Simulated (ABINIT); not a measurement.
# SnS2 (P6_3mc): G0W0 with ABINIT, start to end, part 2 of 3

Wanted: ground state, empty states, screening and self-energy for SnS2 (P6_3mc).

ABINIT 10.8.3; LDA and many-body steps on it, plane waves. Known limits of the many-body steps: not at the basis limit; no spin-orbit coupling; coarse k mesh.

So far. Step 2 (Ground state): The gap is indirect, with the least direct gap 0.21 eV higher.

## (3) Bands along the symmetry lines

Level of this step: DFT, LDA, plane waves, norm-conserving pseudopotentials (ABINIT).

Levels along a band path, at the cheap level, show where the edges lie and whether the meshes to come will hold them.

File run.abi:

```
acell 3*1.0 Angstrom
rprim 
  3.675846880480 -0.000000000020 0.000000000000
  -1.837923440222 3.183376778928 0.000000000000
  0.000000000000 0.000000000000 12.338948620000
ntypat 2
znucl 50 16
natom 6
typat 1 1 2 2 2 2
xred 
  0.333333333333 0.666666666667 0.625000000000
  0.666666666667 0.333333333333 0.125000000000
  0.666666666667 0.333333333333 0.743404120000
  0.333333333333 0.666666666667 0.243404120000
  0.000000000000 0.000000000000 0.006587810000
  0.000000000000 0.000000000000 0.506587810000
pp_dirpath "pseudos"
pseudos "Sn.upf, S.upf"
ecut 38
iscf -2
irdden 1
kptopt 0
nkpt 39
kpt 
  0.00000000 0.00000000 0.00000000
  0.12500000 0.00000000 0.00000000
  0.25000000 0.00000000 0.00000000
  0.37500000 0.00000000 0.00000000
  0.50000000 0.00000000 0.00000000
  0.45833333 0.08333333 0.00000000
  0.41666666 0.16666666 0.00000000
  0.37500000 0.25000000 0.00000000
  0.33333333 0.33333333 0.00000000
  0.25000000 0.25000000 0.00000000
  0.16666666 0.16666666 0.00000000
  0.08333333 0.08333333 0.00000000
  0.00000000 0.00000000 0.00000000
  0.00000000 0.00000000 0.12500000
  0.00000000 0.00000000 0.25000000
  0.00000000 0.00000000 0.37500000
  0.00000000 0.00000000 0.50000000
  0.12500000 0.00000000 0.50000000
  0.25000000 0.00000000 0.50000000
  0.37500000 0.00000000 0.50000000
  0.50000000 0.00000000 0.50000000
  0.45833333 0.08333333 0.50000000
  0.41666666 0.16666666 0.50000000
  0.37500000 0.25000000 0.50000000
  0.33333333 0.33333333 0.50000000
  0.25000000 0.25000000 0.50000000
  0.16666666 0.16666666 0.50000000
  0.08333333 0.08333333 0.50000000
  0.00000000 0.00000000 0.50000000
  0.50000000 0.00000000 0.50000000
  0.50000000 0.00000000 0.37500000
  0.50000000 0.00000000 0.25000000
  0.50000000 0.00000000 0.12500000
  0.50000000 0.00000000 0.00000000
  0.33333333 0.33333333 0.50000000
  0.33333333 0.33333333 0.37500000
  0.33333333 0.33333333 0.25000000
  0.33333333 0.33333333 0.12500000
  0.33333333 0.33333333 0.00000000
istwfk *1
nband 46
nbdbuf 7
tolwfr 1e-07
nstep 50
prtwf 0
prtvol 0
indata_prefix "in"
outdata_prefix "out"
tmpdata_prefix "tmp"
```

The run is started by

```sh
$ OMP_NUM_THREADS=1 mpirun -n 4 abinit run.abi > log
```

Numbers of over 12 decimals in the logs are rounded to 6 here.

Log:

```text
.Version 10.8.3 of ABINIT. v10.8.2 released Aug 2026.

 Symmetries : space group P6_3 m c (#186); Bravais hP (primitive hexag.)
[... echo of the input left out ...]
== DATASET  1 ==================================================================
-   mpi_nproc: 4, omp_nthreads: 1 (-1 if OMP is not activated)

--- !DatasetInfo
iteration_state: {dtset: 1, }
dimensions: {natom: 6, nkpt: 39, mband: 46, nsppol: 1, nspinor: 1, nspden: 1, mpw: 11033, }
cutoff_energies: {ecut:  38.0, pawecutdg:  -1.0, }
electrons: {nelect:   6.80000000E+01, charge:   0.00000000E+00, occopt:   1.00000000E+00, tsmear:   1.00000000E-02, }

 Real(R)+Recip(G) space primitive vectors, cartesian coordinates (Bohr,Bohr^-1):
 R(1)=  6.9463439  0.0000000  0.0000000  G(1)=  0.1439606  0.0831157  0.0000000
 R(2)= -3.4731719  6.0157103  0.0000000  G(2)=  0.0000000  0.1662314  0.0000000
 R(3)=  0.0000000  0.0000000 23.3172336  G(3)=  0.0000000  0.0000000  0.0428867
 Unit cell volume ucvol=  9.7436172E+02 bohr^3
 Angles (23,13,12)=  9.00000000E+01  9.00000000E+01  1.20000000E+02 degrees

 getcut: wavevector=  0.0000  0.0000  0.0000  ngfft=  40  40 135
         ecut(hartree)=     38.000   => boxcut(ratio)=   2.07096

--- Pseudopotential description ------------------------------------------------
- Sn Generated using ONCVPSP code by D. R. Hamann
- 50.00000  22.00000  180309                  znucl, zion, pspdat
12 -1012 2 -1 1608                            pspcod,pspxc,lmax,lloc,mmax
     nproj     2     2     2
  pspatm : epsatm=   27.51067946
         --- l  ekb(1:nproj) -->
             0    9.730369   -0.593632
             1    3.965824   -0.290188
             2   -2.469055   -0.630375
 pspatm: atomic psp has been read  and splines computed

- S Generated using ONCVPSP code by D. R. Hamann
- 16.00000   6.00000  180309                  znucl, zion, pspdat
12 -1012 2 -1 1132                            pspcod,pspxc,lmax,lloc,mmax
     nproj     2     2     2
  pspatm : epsatm=    8.64647033
         --- l  ekb(1:nproj) -->
[...]
pspatm: atomic psp has been read  and splines computed

--------------------------------------------------------------------------------

================================================================================
 prteigrs : about to open file out_EIG
 Non-SCF case, kpt    1 (  0.00000  0.00000  0.00000), residuals and eigenvalues=
  3.67E-08  3.50E-08  3.65E-08  7.57E-08  3.36E-08  4.59E-08  4.00E-08  8.48E-09
  3.57E-08  4.53E-08  3.24E-08  4.31E-08  4.28E-08  4.92E-08  4.08E-08  8.29E-08
  2.16E-08  2.72E-08  8.18E-08  2.40E-08  2.21E-08  2.08E-08  8.79E-08  3.21E-08
[...]
9.02E-08  5.70E-08  1.82E-04  1.91E-04  1.12E-04  1.45E-04
 -4.5819E+00 -4.5819E+00 -2.9614E+00 -2.9614E+00 -2.9614E+00 -2.9614E+00
 -2.9613E+00 -2.9613E+00 -6.2512E-01 -6.2512E-01 -6.2512E-01 -6.2512E-01
[...]
3.9482E-01  4.0684E-01  4.5379E-01  4.5821E-01
[...]
Non-SCF case, kpt   38 (  0.33333  0.33333  0.12500), residuals and eigenvalues=
[...]
Non-SCF case, kpt   39 (  0.33333  0.33333  0.00000), residuals and eigenvalues=
[...]
--- !ResultsGS
iteration_state: {dtset: 1, }
comment   : Summary of ground state results
lattice_vectors:
- [  6.9463439,  -0.0000000,   0.0000000, ]
- [ -3.4731719,   6.0157103,   0.0000000, ]
- [  0.0000000,   0.0000000,  23.3172336, ]
lattice_lengths: [   6.94634,    6.94634,   23.31723, ]
lattice_angles: [ 90.000,  90.000, 120.000, ] # degrees, (23, 13, 12)
lattice_volume:   9.7436172E+02
convergence: {deltae:  0.000E+00, res2:  0.000E+00, residm:  9.982E-08, diffor:  0.000E+00, }
etotal    :  -4.87286816E+02
entropy   :   0.00000000E+00
fermie    :   1.37143608E-01
cartesian_stress_tensor: null
pressure_GPa: null
xred      :
- [  3.3333E-01,   6.6667E-01,   6.2500E-01, Sn]
- [  6.6667E-01,   3.3333E-01,   1.2500E-01, Sn]
- [  6.6667E-01,   3.3333E-01,   7.4340E-01,  S]
- [  3.3333E-01,   6.6667E-01,   2.4340E-01,  S]
- [  1.8504E-17,   1.1102E-16,   6.5878E-03,  S]
- [  1.8504E-17,   1.1102E-16,   5.0659E-01,  S]
cartesian_forces: null
force_length_stats: {min: null, max: null, mean: null, }

 Integrated electronic density in atomic spheres:
 ------------------------------------------------
 Atom  Sphere_radius  Integrated_density
[...]
================================================================================

 ----iterations are completed or convergence reached----

 Mean square residual over all n,k,spin=   50.816E-09; max=  99.816E-09
 reduced coordinates (array xred) for    6 atoms
[...]
0.000000000000      0.000000000000      0.006587810000
       0.000000000000      0.000000000000      0.506587810000

 cartesian coordinates (angstrom) at end:
[...]
5     -0.000000     0.000000     0.081287
    6     -0.000000     0.000000     6.250761
 length scales=  1.889726125908  1.889726125908  1.889726125908 bohr
              =  1.000000000000  1.000000000000  1.000000000000 angstroms
 prteigrs : about to open file out_EIG
 Eigenvalues (hartree) for nkpt=  39  k points:
 kpt#   1, nband= 46, wtk=  1.00000, kpt=  0.0000  0.0000  0.0000 (reduced coord)
[...]
kpt#   2, nband= 46, wtk=  1.00000, kpt=  0.1250  0.0000  0.0000 (reduced coord)
[...]
kpt#   3, nband= 46, wtk=  1.00000, kpt=  0.2500  0.0000  0.0000 (reduced coord)
[...]
kpt#  38, nband= 46, wtk=  1.00000, kpt=  0.3333  0.3333  0.1250 (reduced coord)
[...]
0.41061    0.41061    0.43630    0.43632    0.46034    0.47967
 kpt#  39, nband= 46, wtk=  1.00000, kpt=  0.3333  0.3333  0.0000 (reduced coord)
[...]
-0.00298    0.00129    0.00129    0.00879    0.01987    0.01987    0.09905    0.11086
   0.11086    0.12547    0.23269    0.23269    0.33828    0.35356    0.35356    0.38819
   0.41098    0.41098    0.43512    0.43514    0.45873    0.48114

== END DATASET(S) ==============================================================
================================================================================

 -outvars: echo values of variables after computation  --------
            nband          46
             nkpt          39
          spgroup         186
 [... the other variables as echoed above ...]

 Calculation completed.
```

Elapsed: 91 s, on 4 MPI ranks of Arm Neoverse V1, shared host; peak memory 0.64 GiB; 6 min of CPU time.

This step gave:

| Quantity | Value |
| --- | --- |
| gap | 1.226 eV |
| k of the valence top | 0.1667, 0.1667, 0 |
| k of the conduction bottom | 0.5, 0, 0 |
| least direct gap | 1.436 eV |

The gap is 1.226 eV, as in the run before at this level.

The electronic bands at the labelled points (eV, zero at the top of the highest filled band):

```csv
point,band 31,band 32,band 33,band 34,band 35,band 36,band 37,band 38
Γ,-0.21,-0.14,-0.14,-0.05,1.76,2.78,3.52,3.60
halfway,-1.10,-0.21,-0.08,-0.05,2.28,2.53,4.48,5.00
M,-0.72,-0.42,-0.29,-0.21,1.23,1.53,4.41,4.70
halfway,-0.94,-0.83,-0.40,-0.35,2.11,2.28,5.42,5.63
K,-1.04,-0.72,-0.72,-0.32,2.60,2.60,5.47,5.89
halfway,-0.98,-0.70,-0.66,0.00,2.63,2.83,5.28,5.46
Γ,-0.21,-0.14,-0.14,-0.05,1.76,2.78,3.52,3.60
halfway,-0.20,-0.20,-0.15,-0.15,1.98,2.67,3.53,3.58
A,-0.17,-0.17,-0.17,-0.17,2.37,2.37,3.56,3.56
halfway,-0.48,-0.48,-0.13,-0.13,2.40,2.40,4.75,4.75
L,-0.60,-0.60,-0.31,-0.31,1.45,1.45,4.51,4.51
halfway,-0.85,-0.85,-0.44,-0.44,2.21,2.21,5.53,5.53
H,-0.68,-0.68,-0.67,-0.67,2.53,2.53,6.02,6.02
halfway,-0.98,-0.98,-0.18,-0.18,2.73,2.73,5.26,5.26
A,-0.17,-0.17,-0.17,-0.17,2.37,2.37,3.56,3.56
jump to L,-0.60,-0.60,-0.31,-0.31,1.45,1.45,4.51,4.51
halfway,-0.71,-0.40,-0.39,-0.24,1.31,1.53,4.44,4.63
M,-0.72,-0.42,-0.29,-0.21,1.23,1.53,4.41,4.70
jump to H,-0.68,-0.68,-0.67,-0.67,2.53,2.53,6.02,6.02
halfway,-0.93,-0.69,-0.69,-0.42,2.56,2.56,5.65,5.95
K,-1.04,-0.72,-0.72,-0.32,2.60,2.60,5.47,5.89
```

## (4) Empty states on the mesh, 3×3×1 mesh, 254 bands

The sums over transitions need many empty states on a uniform mesh; this step solves for them.

File run.abi:

```
acell 3*1.0 Angstrom
rprim 
  3.675846880480 -0.000000000020 0.000000000000
  -1.837923440222 3.183376778928 0.000000000000
  0.000000000000 0.000000000000 12.338948620000
ntypat 2
znucl 50 16
natom 6
typat 1 1 2 2 2 2
xred 
  0.333333333333 0.666666666667 0.625000000000
  0.666666666667 0.333333333333 0.125000000000
  0.666666666667 0.333333333333 0.743404120000
  0.333333333333 0.666666666667 0.243404120000
  0.000000000000 0.000000000000 0.006587810000
  0.000000000000 0.000000000000 0.506587810000
pp_dirpath "pseudos"
pseudos "Sn.upf, S.upf"
ecut 38
ngkpt 3 3 1
nshiftk 1
shiftk 0 0 0
kptopt 1
chksymbreak 0
iscf -2
irdden 1
istwfk *1
nband 254
nbdbuf 22
tolwfr 1e-09
nstep 60
prtvol 0
indata_prefix "in"
outdata_prefix "out"
tmpdata_prefix "tmp"
```

The run is started by

```sh
$ OMP_NUM_THREADS=1 mpirun -n 3 abinit run.abi > log
```

Log:

```text
.Version 10.8.3 of ABINIT. v10.8.2 released Aug 2026.

 Symmetries : space group P6_3 m c (#186); Bravais hP (primitive hexag.)
[... echo of the input left out ...]
== DATASET  1 ==================================================================
-   mpi_nproc: 3, omp_nthreads: 1 (-1 if OMP is not activated)

--- !DatasetInfo
iteration_state: {dtset: 1, }
dimensions: {natom: 6, nkpt: 3, mband: 254, nsppol: 1, nspinor: 1, nspden: 1, mpw: 11033, }
cutoff_energies: {ecut:  38.0, pawecutdg:  -1.0, }
electrons: {nelect:   6.80000000E+01, charge:   0.00000000E+00, occopt:   1.00000000E+00, tsmear:   1.00000000E-02, }

 Real(R)+Recip(G) space primitive vectors, cartesian coordinates (Bohr,Bohr^-1):
 R(1)=  6.9463439  0.0000000  0.0000000  G(1)=  0.1439606  0.0831157  0.0000000
 R(2)= -3.4731719  6.0157103  0.0000000  G(2)=  0.0000000  0.1662314  0.0000000
 R(3)=  0.0000000  0.0000000 23.3172336  G(3)=  0.0000000  0.0000000  0.0428867
 Unit cell volume ucvol=  9.7436172E+02 bohr^3
 Angles (23,13,12)=  9.00000000E+01  9.00000000E+01  1.20000000E+02 degrees

 getcut: wavevector=  0.0000  0.0000  0.0000  ngfft=  40  40 135
         ecut(hartree)=     38.000   => boxcut(ratio)=   2.07096

--- Pseudopotential description ------------------------------------------------
- Sn Generated using ONCVPSP code by D. R. Hamann
- 50.00000  22.00000  180309                  znucl, zion, pspdat
12 -1012 2 -1 1608                            pspcod,pspxc,lmax,lloc,mmax
     nproj     2     2     2
  pspatm : epsatm=   27.51067946
         --- l  ekb(1:nproj) -->
             0    9.730369   -0.593632
             1    3.965824   -0.290188
             2   -2.469055   -0.630375
 pspatm: atomic psp has been read  and splines computed

- S Generated using ONCVPSP code by D. R. Hamann
- 16.00000   6.00000  180309                  znucl, zion, pspdat
12 -1012 2 -1 1132                            pspcod,pspxc,lmax,lloc,mmax
     nproj     2     2     2
  pspatm : epsatm=    8.64647033
         --- l  ekb(1:nproj) -->
[...]
pspatm: atomic psp has been read  and splines computed

--------------------------------------------------------------------------------

================================================================================
 prteigrs : about to open file out_EIG
 Non-SCF case, kpt    1 (  0.00000  0.00000  0.00000), residuals and eigenvalues=
  2.69E-10  2.40E-10  2.65E-10  2.28E-10  2.28E-10  3.08E-10  3.15E-10  3.17E-10
  9.33E-11  8.77E-11  7.17E-11  1.13E-10  7.86E-11  8.27E-11  1.21E-10  1.27E-10
  1.19E-10  1.10E-10  1.09E-10  1.22E-10  1.27E-10  1.12E-10  1.74E-10  1.66E-10
[...]
5.40E-06  3.04E-05  3.75E-05  3.20E-04  5.24E-04  1.94E-04
 -4.5819E+00 -4.5819E+00 -2.9614E+00 -2.9614E+00 -2.9614E+00 -2.9614E+00
 -2.9613E+00 -2.9613E+00 -6.2512E-01 -6.2512E-01 -6.2512E-01 -6.2512E-01
[...]
2.5749E+00  2.5990E+00  2.5990E+00  2.6256E+00  2.6299E+00  2.6313E+00
  2.6427E+00  2.6513E+00
 prteigrs : prtvol=0 or 1, do not print more k-points.

--- !ResultsGS
iteration_state: {dtset: 1, }
comment   : Summary of ground state results
lattice_vectors:
- [  6.9463439,  -0.0000000,   0.0000000, ]
- [ -3.4731719,   6.0157103,   0.0000000, ]
- [  0.0000000,   0.0000000,  23.3172336, ]
lattice_lengths: [   6.94634,    6.94634,   23.31723, ]
lattice_angles: [ 90.000,  90.000, 120.000, ] # degrees, (23, 13, 12)
lattice_volume:   9.7436172E+02
convergence: {deltae:  0.000E+00, res2:  0.000E+00, residm:  9.983E-10, diffor:  0.000E+00, }
etotal    :  -4.87286816E+02
entropy   :   0.00000000E+00
fermie    :   1.37143608E-01
cartesian_stress_tensor: null
pressure_GPa: null
xred      :
- [  3.3333E-01,   6.6667E-01,   6.2500E-01, Sn]
- [  6.6667E-01,   3.3333E-01,   1.2500E-01, Sn]
- [  6.6667E-01,   3.3333E-01,   7.4340E-01,  S]
- [  3.3333E-01,   6.6667E-01,   2.4340E-01,  S]
- [  1.8504E-17,   1.1102E-16,   6.5878E-03,  S]
- [  1.8504E-17,   1.1102E-16,   5.0659E-01,  S]
cartesian_forces: null
force_length_stats: {min: null, max: null, mean: null, }

 Integrated electronic density in atomic spheres:
 ------------------------------------------------
 Atom  Sphere_radius  Integrated_density
[...]
================================================================================

 ----iterations are completed or convergence reached----

 Mean square residual over all n,k,spin=   36.143E-11; max=  99.832E-11
 reduced coordinates (array xred) for    6 atoms
[...]
0.000000000000      0.000000000000      0.006587810000
       0.000000000000      0.000000000000      0.506587810000

 cartesian coordinates (angstrom) at end:
    1      1.2e-11     2.122251     7.711843
    2      1.837923     1.061126     1.542369
    3      1.837923     1.061126     9.172825
    4      1.2e-11     2.122251     3.003351
    5     -0.000000     0.000000     0.081287
    6     -0.000000     0.000000     6.250761
 length scales=  1.889726125908  1.889726125908  1.889726125908 bohr
              =  1.000000000000  1.000000000000  1.000000000000 angstroms
 prteigrs : about to open file out_EIG
 Eigenvalues (hartree) for nkpt=   3  k points:
 kpt#   1, nband=254, wtk=  0.11111, kpt=  0.0000  0.0000  0.0000 (reduced coord)
[...]
2.45430    2.46559    2.46778    2.46778    2.49615    2.49615    2.50085    2.50085
   2.50314    2.52451    2.52451    2.57108    2.57108    2.57487    2.57487    2.59900
   2.59901    2.62561    2.62994    2.63128    2.64266    2.65125
 prteigrs : prtvol=0 or 1, do not print more k-points.

== END DATASET(S) ==============================================================
================================================================================

 -outvars: echo values of variables after computation  --------
            nband         254
             nkpt           3
          spgroup         186
 [... the other variables as echoed above ...]

 Calculation completed.
```

Elapsed: 2.5 min, on 3 MPI ranks; peak memory 0.42 GiB; 7.4 min of CPU time.

Numbers from this step:

```yaml
gap: 1.805 eV
k_of_the_valence_top: 0, 0, 0
k_of_the_conduction_bottom: 0.3333, 0, 0
least_direct_gap: 1.810 eV
k_points_computed: 3
lowest_point_of_the_top_converged_band_above_the_valence_top: 62.5944 eV
```

On this mesh the gap is 1.805 eV. The earlier step found 1.226 eV, so this mesh misses an edge.

## (5) Screening, 3×3×1 mesh, 232 bands, screening to 106.1 eV

The RPA dielectric matrix is built and inverted for each q.

This step: RPA screening on LDA, plane waves, norm-conserving pseudopotentials.

run.abi, as its differences from that of step 4:

```diff
@@ -24,10 +24,11 @@
 chksymbreak 0
-iscf -2
-irdden 1
 istwfk *1
-nband 254
-nbdbuf 22
-tolwfr 1e-09
-nstep 60
-prtvol 0
+occopt 1
+irdwfk 1
+optdriver 3
+nband 232
+ecuteps 3.9
+inclvkb 2
+awtr 1
+symchi 1
 indata_prefix "in"
```

The run is started by

```sh
$ OMP_NUM_THREADS=1 mpirun -n 4 abinit run.abi > log
```

Log:

```text
.Version 10.8.3 of ABINIT. v10.8.2 released Aug 2026.

 Symmetries : space group P6_3 m c (#186); Bravais hP (primitive hexag.)
[... echo of the input left out ...]
== DATASET  1 ==================================================================
-   mpi_nproc: 4, omp_nthreads: 1 (-1 if OMP is not activated)

--- !DatasetInfo
iteration_state: {dtset: 1, }
dimensions: {natom: 6, nkpt: 3, mband: 232, nsppol: 1, nspinor: 1, nspden: 1, mpw: 11033, }
cutoff_energies: {ecut:  38.0, pawecutdg:  -1.0, }
electrons: {nelect:   6.80000000E+01, charge:   0.00000000E+00, occopt:   1.00000000E+00, tsmear:   1.00000000E-02, }

 SCREENING: Calculation of the susceptibility and dielectric matrices

 Based on a program developped by R.W. Godby, V. Olevano, G. Onida, and L. Reining.
 Incorporated in ABINIT by V. Olevano, G.-M. Rignanese, and M. Torrent.
.Using double precision arithmetic ; gwpc =  8

[... cell and pseudopotentials left out ...]
--------------------------------------------------------------------------------

 ==== K-mesh for the wavefunctions ====
 Number of points in the irreducible wedge :     3
[... list of points left out ...]
 Together with 12 symmetry operations and time-reversal symmetry
 yields     9 points in the full Brillouin Zone.

 ==== Q-mesh for the screening function ====
 Number of points in the irreducible wedge :     3
[... list of points left out ...]
 Together with 12 symmetry operations and time-reversal symmetry
 yields     9 points in the full Brillouin Zone.

 setmesh: FFT mesh size selected  =    24x   24x   90
          total number of points  =        51840

 vcoul_init : cutoff-mode = AUXILIARY_FUNCTION
 q-points for optical limit:   1
     1)      0.000010    0.000020    0.000030

- screening: taking advantage of time-reversal symmetry
- Maximum band index for partially occupied states nbvw = 34
- Remaining bands to be divided among processors   nbcw = 198
- Number of bands treated by each node ~49

 Number of electrons calculated from density =   68.0000; Expected =   68.0000
 average of density, n =  0.069789
 r_s =    1.5067
 omega_plasma =   25.4830 [eV]

 calculating chi0 at frequencies [eV] :
  1    0.000000E+00    0.000000E+00
  2    0.000000E+00    2.548296E+01

--------------------------------------------------------------------------------
  q-point number  1        q = ( 0.000000, 0.000000, 0.000000) [r.l.u.]
--------------------------------------------------------------------------------
[... chi0 elements left out ...]
 For q-point:  0.000010 0.000020 0.000030
  dielectric constant =  13.2764
  dielectric constant without local fields =  14.9259

  Average fulfillment of the sum rule on Im[epsilon] for q-point    1 :     66.51  [%]
[... wings left out ...]
  q-point number  2        q = ( 0.333333, 0.000000, 0.000000) [r.l.u.]
--------------------------------------------------------------------------------
[... chi0 elements left out ...]
  Average fulfillment of the sum rule on Im[epsilon] for q-point    2 :     64.91  [%]

 [... 1 further q-points ...]
```

Elapsed: 78 s, on 4 MPI ranks; peak memory 1.5 GiB; 5.2 min of CPU time.

Numbers from this step:

| Quantity | Value |
| --- | --- |
| ε∞ with local fields, on this mesh, along the program's q direction | 13.28 |
| the same without local fields | 14.93 |
| plasma frequency | 25.48 eV |
| plane waves in the screening matrix | 339 |

Local fields lower ε∞ by 11 %. On a Γ-centred mesh this coarse the value itself is usually too large, while a short band sum pulls it down.

(Part 2 of 3 ends here.)

[Paths, hosts, dates, memory and timing lines, banners, echoed tables and standing remarks are left out of the program output.]

[Logs are printed without paths, hosts, clocks, repeated set-up lines and the standing remarks that a program may print on its own settings, such as how far it seeks lower states.]

[Runs of the session that timed out or met a known fault of the program may be left out.]

[Hosts, paths, dates, database ids (printed as entryN), source tags and the programs' standing remarks are cut or masked in the printed files.]

[G0W0 gaps are taken among the corrected bands and points alone; a level outside them can change the order at an edge.]

[Where the unnamed code stands beside ABINIT at settings called matched, ABINIT's density can come from a denser mesh and the files from another edition; pairs whose starting gaps differed by over 0.03 eV were left out, so agreement reads better than it is.]
